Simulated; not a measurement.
**Magnetic state of BaMgMnO3 from several starts**

Aim: find out whether BaMgMnO3 carries moments, and which collinear order costs least.

Main program and level: unnamed code; LDA with U = 3.2 eV on Mn d; plane-wave spin-polarised DFT, collinear, default PAW files, self-consistent single point.

This is a report of a sequence of runs, with most program output left out.

### Step 1. Starting point

It takes space group Cm (No. 8, monoclinic). Conventional cell: a = 11.529 Å, b = 4.309 Å, c = 3.654 Å, α = 90.00°, β = 108.03°, γ = 90.00°. Ba has 8 O at 2.82 to 3.11 Å nearest. Mg has 5 O at 2.04 to 2.16 Å nearest. Mn has 5 O at 2.11 to 2.18 Å nearest. Nearest to O lie 1 Mg at 2.04 Å and 1 Mn at 2.11 Å and 4 Ba at 2.82 to 2.83 Å. Nearest to O lie 2 Mg at 2.16 Å and 2 Mn at 2.17 to 2.18 Å and 2 Ba at 2.84 to 2.86 Å. Nearest to O lie 2 Mg at 2.07 to 2.08 Å and 2 Mn at 2.18 Å and 2 Ba at 3.04 to 3.11 Å. Farther neighbours and most contacts between anions are not listed.

Coordinates:

```cif
data_structure
_symmetry_space_group_name_H-M 'P 1'
_symmetry_Int_Tables_number 1
_cell_length_a 6.1540
_cell_length_b 6.1540
_cell_length_c 3.6540
_cell_angle_alpha 106.856
_cell_angle_beta 106.856
_cell_angle_gamma 40.982
_cell_volume 86.30
loop_
_atom_site_label
_atom_site_type_symbol
_atom_site_fract_x
_atom_site_fract_y
_atom_site_fract_z
_atom_site_occupancy
Ba1 Ba 0.84242 0.84242 0.63702 1
Mg2 Mg 0.52708 0.52708 0.31317 1
Mn3 Mn 0.14907 0.14907 0.93464 1
O4 O 0.34129 0.34129 0.13783 1
O5 O 0.04149 0.04149 0.32721 1
O6 O 0.61717 0.61717 0.90013 1
```

### Step 2. Start 1: ferro +

The density is converged from the given moments; the state reached depends on that start.

All moments start parallel, the simplest order.

The input, input.yaml:

```yaml
crystal:
  lattice:
    - [5.7646613541, -2.154297386, 0.0]
    - [5.7646613541, 2.154297386, 0.0]
    - [-1.131122756, 0.0, 3.4745378567]
  atoms:
    - { symbol: Ba, position: [0.84242191, 0.84242191, 0.6370221] }
    - { symbol: Mg, position: [0.52708393, 0.52708393, 0.31316612] }
    - { symbol: Mn, position: [0.14907371, 0.14907371, 0.93464273], spin: 4.5 }
    - { symbol: O, position: [0.34128588, 0.34128588, 0.13783048] }
    - { symbol: O, position: [0.04148927, 0.04148927, 0.32721286] }
    - { symbol: O, position: [0.61716836, 0.61716836, 0.9001257] }
magnetization:
  spin_polarized: true
kpoints:
  mp_grid: { grid: [6, 6, 8] }
hamiltonian:
  xc: lda
  hubbard:
    sites: [{ species: Mn, l: d, u_eff: 3.2 }]
    projectors: ortho-atomic
scf:
  occupations: { method: fermi_dirac, width: 0.05 }
checkpoint:
  write: ground.run
  compress: false
  write_wavefunctions: false
  write_every: 100000
```

On the command line:

```sh
$ dft run input.yaml --threads 4 --pin off --max-ram 8192MiB --backend cpu --events-out ev --progress --plain --runs-dir out
```

Elapsed: 18 s, on 4 threads of Arm Neoverse V2, shared host; peak memory 0.72 GiB; 69 s of CPU time.

Site moment by atom:

| atom | site moment (μB) |
| --- | --- |
| Ba1 | 0.01 |
| Mg2 | 0.00 |
| Mn3 | 4.05 |
| O4 | 0.05 |
| O5 | 0.09 |
| O6 | 0.07 |

The run ends ferromagnetic, with moments up to 4.05 μB.

### Step 3. Order 2, typed as antiferro q=(0,1/2,1/2) +−

Wavevectors q are in fractions of the reciprocal vectors of the first cell as typed.

Now an order with opposed moments, at the same cutoff and smearing.

To compare like with like, the orbital state of the lowest run so far is carried over.

This order needs a doubled cell of 12 atoms.

The input, input.yaml:

```yaml
crystal:
  lattice:
    - [5.7646613541, -2.154297386, 0.0]
    - [11.5293227082, 4.308594772, 0.0]
    - [4.6335385981, 2.154297386, 3.4745378567]
  atoms:
    - { symbol: Ba, position: [0.84242191, 0.102699905, 0.6370221] }
    - { symbol: Ba, position: [0.84242191, 0.602699905, 0.6370221] }
    - { symbol: Mg, position: [0.52708393, 0.106958905, 0.31316612] }
    - { symbol: Mg, position: [0.52708393, 0.606958905, 0.31316612] }
    - { symbol: Mn, position: [0.14907371, 0.60721549, 0.93464273], spin: 4.5 }
    - { symbol: Mn, position: [0.14907371, 0.10721549, 0.93464273], spin: -4.5 }
    - { symbol: O, position: [0.34128588, 0.1017277, 0.13783048] }
    - { symbol: O, position: [0.34128588, 0.6017277, 0.13783048] }
    - { symbol: O, position: [0.04148927, 0.857138205, 0.32721286] }
    - { symbol: O, position: [0.04148927, 0.357138205, 0.32721286] }
    - { symbol: O, position: [0.61716836, 0.85852133, 0.9001257] }
    - { symbol: O, position: [0.61716836, 0.35852133, 0.9001257] }
magnetization:
  spin_polarized: true
kpoints:
  mp_grid: { grid: [6, 4, 7] }
hamiltonian:
  xc: lda
  hubbard:
    occupation_matrices:
      a2_more:
        matrix:
          - [0.9897, -0.0004, 0.0, 0.0021, 0.0]
          - [-0.0004, 0.9866, 0.0, 0.0003, 0.0]
          - [0.0, 0.0, 0.9969, 0.0, 0.0003]
          - [0.0021, 0.0003, 0.0, 0.9902, 0.0]
          - [0.0, 0.0, 0.0003, 0.0, 0.9955]
      a2_less:
        matrix:
          - [0.0851, -0.0016, 0.0, 0.0195, 0.0]
          - [-0.0016, 0.0777, 0.0, -0.0013, 0.0]
          - [0.0, 0.0, 0.0399, 0.0, -0.0044]
          - [0.0195, -0.0013, 0.0, 0.1131, 0.0]
          - [0.0, 0.0, -0.0044, 0.0, 0.0509]
    sites:
      - { site: 4, l: d, u_eff: 3.2, starting_ns: [{ spin: up, occupation_matrix: a2_more }, { spin: down, occupation_matrix: a2_less }] }
      - { site: 5, l: d, u_eff: 3.2, starting_ns: [{ spin: up, occupation_matrix: a2_less }, { spin: down, occupation_matrix: a2_more }] }
    projectors: ortho-atomic
scf:
  occupations: { method: fermi_dirac, width: 0.05 }
  lower_state_search: "off"
checkpoint:
  write: ground.run
  compress: false
  write_wavefunctions: false
  write_every: 100000
```

Wall time 33 s (4 threads); peak memory 1.6 GiB.

Site moment by atom:

| atom | site moment (μB) |
| --- | --- |
| Ba1 | 0.00 |
| Ba2 | 0.00 |
| Mg3 | 0.00 |
| Mg4 | 0.00 |
| Mn5 | 4.01 |
| Mn6 | -4.01 |
| O7 | -0.04 |
| O8 | 0.04 |
| O9 | 0.00 |
| O10 | 0.00 |
| O11 | 0.00 |
| O12 | 0.00 |

The run ends antiferromagnetic, with moments up to 4.01 μB, 9.30 meV an atom below the first run in free energy.

### Step 4. Run 3 (antiferro q=(0,1/2,0) +−)

A self-consistent run from these starting moments shows which magnetic state they lead to.

To compare like with like, the orbital state of the lowest run so far is carried over.

This order needs a doubled cell of 12 atoms.

This run holds the same structure in another cell (c 6.179 → 3.654 Å, α 34.5 → 106.9°, β 54.5 → 106.9°).

The input, input.yaml:

```yaml
crystal:
  lattice:
    - [5.7646613541, -2.154297386, 0.0]
    - [11.5293227082, 4.308594772, 0.0]
    - [-1.131122756, 0.0, 3.4745378567]
  atoms:
    - { symbol: Ba, position: [0.84242191, 0.421210955, 0.6370221] }
    - { symbol: Ba, position: [0.84242191, 0.921210955, 0.6370221] }
    - { symbol: Mg, position: [0.52708393, 0.263541965, 0.31316612] }
    - { symbol: Mg, position: [0.52708393, 0.763541965, 0.31316612] }
    - { symbol: Mn, position: [0.14907371, 0.074536855, 0.93464273], spin: 4.5 }
    - { symbol: Mn, position: [0.14907371, 0.574536855, 0.93464273], spin: -4.5 }
    - { symbol: O, position: [0.34128588, 0.17064294, 0.13783048] }
    - { symbol: O, position: [0.34128588, 0.67064294, 0.13783048] }
    - { symbol: O, position: [0.04148927, 0.020744635, 0.32721286] }
    - { symbol: O, position: [0.04148927, 0.520744635, 0.32721286] }
    - { symbol: O, position: [0.61716836, 0.30858418, 0.9001257] }
    - { symbol: O, position: [0.61716836, 0.80858418, 0.9001257] }
magnetization:
  spin_polarized: true
kpoints:
  mp_grid: { grid: [6, 3, 8] }
hamiltonian:
  xc: lda
  hubbard:
    occupation_matrices:
      a2_more:
        matrix:
          - [0.9884, 0.0013, 0.0, 0.0029, 0.0]
          - [0.0013, 0.9835, 0.0, 0.0003, 0.0]
          - [0.0, 0.0, 0.9963, 0.0, 0.0003]
          - [0.0029, 0.0003, 0.0, 0.9878, 0.0]
          - [0.0, 0.0, 0.0003, 0.0, 0.9949]
      a2_less:
        matrix:
          - [0.09, -0.0044, -0.0001, 0.0206, 0.0]
          - [-0.0044, 0.084, 0.0, -0.0006, 0.0]
          - [-0.0001, 0.0, 0.0413, 0.0, -0.0055]
          - [0.0206, -0.0006, 0.0, 0.1217, 0.0]
          - [0.0, 0.0, -0.0055, 0.0, 0.055]
    sites:
      - { site: 4, l: d, u_eff: 3.2, starting_ns: [{ spin: up, occupation_matrix: a2_more }, { spin: down, occupation_matrix: a2_less }] }
      - { site: 5, l: d, u_eff: 3.2, starting_ns: [{ spin: up, occupation_matrix: a2_less }, { spin: down, occupation_matrix: a2_more }] }
    projectors: ortho-atomic
scf:
  occupations: { method: fermi_dirac, width: 0.05 }
  lower_state_search: "off"
checkpoint:
  write: ground.run
  compress: false
  write_wavefunctions: false
  write_every: 100000
```

Elapsed: 31 s, on 4 threads; peak memory 1.5 GiB; 2 min of CPU time.

Site moment by atom:

| atom | site moment (μB) |
| --- | --- |
| Ba1 | 0.00 |
| Ba2 | 0.00 |
| Mg3 | 0.00 |
| Mg4 | 0.00 |
| Mn5 | 4.03 |
| Mn6 | -4.03 |
| O7 | 0.04 |
| O8 | -0.04 |
| O9 | 0.08 |
| O10 | -0.08 |
| O11 | 0.00 |
| O12 | 0.00 |

The run ends antiferromagnetic, with moments up to 4.03 μB, 3.75 meV an atom below the first run in free energy.

### Step 5. Start 4: antiferro q=(1/2,1/2,0) +−

The shells start from the occupation matrices of the lowest run so far, in the hope that the orders share one orbital state.

The cell is doubled to 12 atoms to hold this order.

This run holds the same structure in another cell (a 6.154 → 12.308 Å, b 12.308 → 11.529 Å, α 106.9 → 108.0°, γ 41.0 → 20.5°).

input.yaml, the sections that differ from step 4:

```yaml
crystal:
  lattice:
    - [11.5293227082, -4.308594772, 0.0]
    - [11.5293227082, 0.0, 0.0]
    - [-1.131122756, 0.0, 3.4745378567]
  atoms:
    - { symbol: Ba, position: [0.0, 0.84242191, 0.6370221] }
    - { symbol: Ba, position: [0.5, 0.84242191, 0.6370221] }
    - { symbol: Mg, position: [0.0, 0.52708393, 0.31316612] }
    - { symbol: Mg, position: [0.5, 0.52708393, 0.31316612] }
    - { symbol: Mn, position: [0.0, 0.14907371, 0.93464273], spin: 4.5 }
    - { symbol: Mn, position: [0.5, 0.14907371, 0.93464273], spin: -4.5 }
    - { symbol: O, position: [0.0, 0.34128588, 0.13783048] }
    - { symbol: O, position: [0.5, 0.34128588, 0.13783048] }
    - { symbol: O, position: [0.0, 0.04148927, 0.32721286] }
    - { symbol: O, position: [0.5, 0.04148927, 0.32721286] }
    - { symbol: O, position: [0.0, 0.61716836, 0.9001257] }
    - { symbol: O, position: [0.5, 0.61716836, 0.9001257] }
kpoints:
  mp_grid: { grid: [3, 6, 8] }
# magnetization, hamiltonian, scf, checkpoint: as in step 4
```

Run time: 34 s. Hardware: 4 threads; peak memory 1.5 GiB; 2.2 min of CPU time.

The run ends antiferromagnetic, with moments up to 4.05 μB, 0.239 meV an atom below the first run in free energy.

### Step 6. Run 5 (ferro +)

The same order again, its shells started from the orbital state of the lowest run.

The input, input.yaml:

```yaml
crystal:
  lattice:
    - [5.7646613541, -2.154297386, 0.0]
    - [5.7646613541, 2.154297386, 0.0]
    - [-1.131122756, 0.0, 3.4745378567]
  atoms:
    - { symbol: Ba, position: [0.84242191, 0.84242191, 0.6370221] }
    - { symbol: Mg, position: [0.52708393, 0.52708393, 0.31316612] }
    - { symbol: Mn, position: [0.14907371, 0.14907371, 0.93464273], spin: 4.5 }
    - { symbol: O, position: [0.34128588, 0.34128588, 0.13783048] }
    - { symbol: O, position: [0.04148927, 0.04148927, 0.32721286] }
    - { symbol: O, position: [0.61716836, 0.61716836, 0.9001257] }
magnetization:
  spin_polarized: true
kpoints:
  mp_grid: { grid: [6, 6, 8] }
hamiltonian:
  xc: lda
  hubbard:
    occupation_matrices:
      a2_more:
        matrix:
          - [0.9884, 0.0013, 0.0, 0.0029, 0.0]
          - [0.0013, 0.9835, 0.0, 0.0003, 0.0]
          - [0.0, 0.0, 0.9963, 0.0, 0.0003]
          - [0.0029, 0.0003, 0.0, 0.9878, 0.0]
          - [0.0, 0.0, 0.0003, 0.0, 0.9949]
      a2_less:
        matrix:
          - [0.09, -0.0044, -0.0001, 0.0206, 0.0]
          - [-0.0044, 0.084, 0.0, -0.0006, 0.0]
          - [-0.0001, 0.0, 0.0413, 0.0, -0.0055]
          - [0.0206, -0.0006, 0.0, 0.1217, 0.0]
          - [0.0, 0.0, -0.0055, 0.0, 0.055]
    sites:
      - { site: 2, l: d, u_eff: 3.2, starting_ns: [{ spin: up, occupation_matrix: a2_more }, { spin: down, occupation_matrix: a2_less }] }
    projectors: ortho-atomic
scf:
  occupations: { method: fermi_dirac, width: 0.05 }
  lower_state_search: "off"
checkpoint:
  write: ground.run
  compress: false
  write_wavefunctions: false
  write_every: 100000
```

The job ended after 34 s (4 threads; peak memory 0.96 GiB).

The run ends ferromagnetic, with moments up to 4.05 μB.

It ends on the same state as the earlier run of this order.

### Step 7. The states side by side

Lowest of the starts tried; no proof of the ground state. Ranking, by row:

| typed order | final state | order kept | energy over the lowest (meV an atom) | energy (meV a magnetic atom) | largest moment (μB) | net moment (μB a cell) | atoms |
| --- | --- | --- | --- | --- | --- | --- | --- |
| antiferro q=(0,1/2,1/2) +- | antiferromagnetic | yes | 0 | 0 | 4.014 | 0 | 12 |
| antiferro q=(0,1/2,0) +- | antiferromagnetic | yes | 5.55 | 33.3 | 4.03 | 0 | 12 |
| antiferro q=(1/2,1/2,0) +- | antiferromagnetic | yes | 9.066 | 54.4 | 4.047 | 0 | 12 |
| ferro + | ferromagnetic | yes | 9.305 | 55.83 | 4.048 | 5 | 6 |

### Step 8. Do the couplings give these energies?

Couplings from a run on the lowest state (constrained moments), for some of the shells:

| pair | distance (Å) | mean J (meV) | range within the shell (meV) |
| --- | --- | --- | --- |
| Mn–Mn | 3.65 | -8.31 | 0 |
| Mn–Mn | 4.31 | -4.97 | 0 |
| Mn–Mn | 5.65 | -0.154 | 0.0061 |
| Mn–Mn | 6.15 | -0.0798 | 0.0066 |
| Mn–Mn | 6.18 | -0.0715 | 0.0052 |
| Mn–Mn | 7.31 | 0.0149 | 0 |
| Mn–Mn | 8.02 | 9.1e-4 | 0 |
| Mn–Mn | 8.07 | -1.4e-4 | 0 |

With E = −Σ J e·e over ordered pairs, summed pair by pair out to 11.58 Å, the orders cost (meV a magnetic atom):

| typed order | self-consistent | from the couplings |
| --- | --- | --- |
| antiferro q=(0,1/2,1/2) +- | 0.0 | 0.0 |
| antiferro q=(0,1/2,0) +- | 33.3 | 32.0 |
| antiferro q=(1/2,1/2,0) +- | 54.4 | 52.5 |
| ferro + | 55.8 | 53.8 |

### Step 9. Summary of results

| Quantity | Value |
| --- | --- |
| lowest state found | antiferromagnetic (typed antiferro q=(0,1/2,1/2) +−) |
| largest site moment in that state | 4.01 μB |
| net moment a cell in that state | 0 μB |
| next state | antiferromagnetic, 33.3 meV a magnetic atom higher |

Of the runs that finished, the antiferromagnetic state from the start «antiferro q=(0,1/2,1/2) +−» lies lowest, with moments up to 4.01 μB, 33 meV a magnetic atom below the next, another antiferromagnetic state. The moments on Mn change by no more than 1 % between the orders, so they keep their size. The couplings rank the orders as the self-consistent runs do; the largest miss is 1.98 meV, on an order at 55.8 meV.

Caveats: The k meshes of the cells are not all equivalent, which blurs small differences. Only the starts of this study were tried; further patterns, canted and longer-period orders are not in the ranking. The cell is a computed entry of a database, at its computed volume; whether it is the phase that this substance takes at low temperature was not checked, so the results belong to this structure alone. The program's own search for lower states was off in the run that this rests on.

[Logs and program files are shortened in this print: banners, set-up blocks, solver, clock and traceback lines can be left out without a mark of their own.]

[Logs are printed without paths, hosts, clocks, repeated set-up lines and the standing remarks that a program may print on its own settings, such as how far it seeks lower states.]

[Hosts, paths, dates, database ids (printed as entryN), source tags and the programs' standing remarks are cut or masked in the printed files.]

[Where a cell is said to come from a database of computed structures, the database is the Materials Project.]
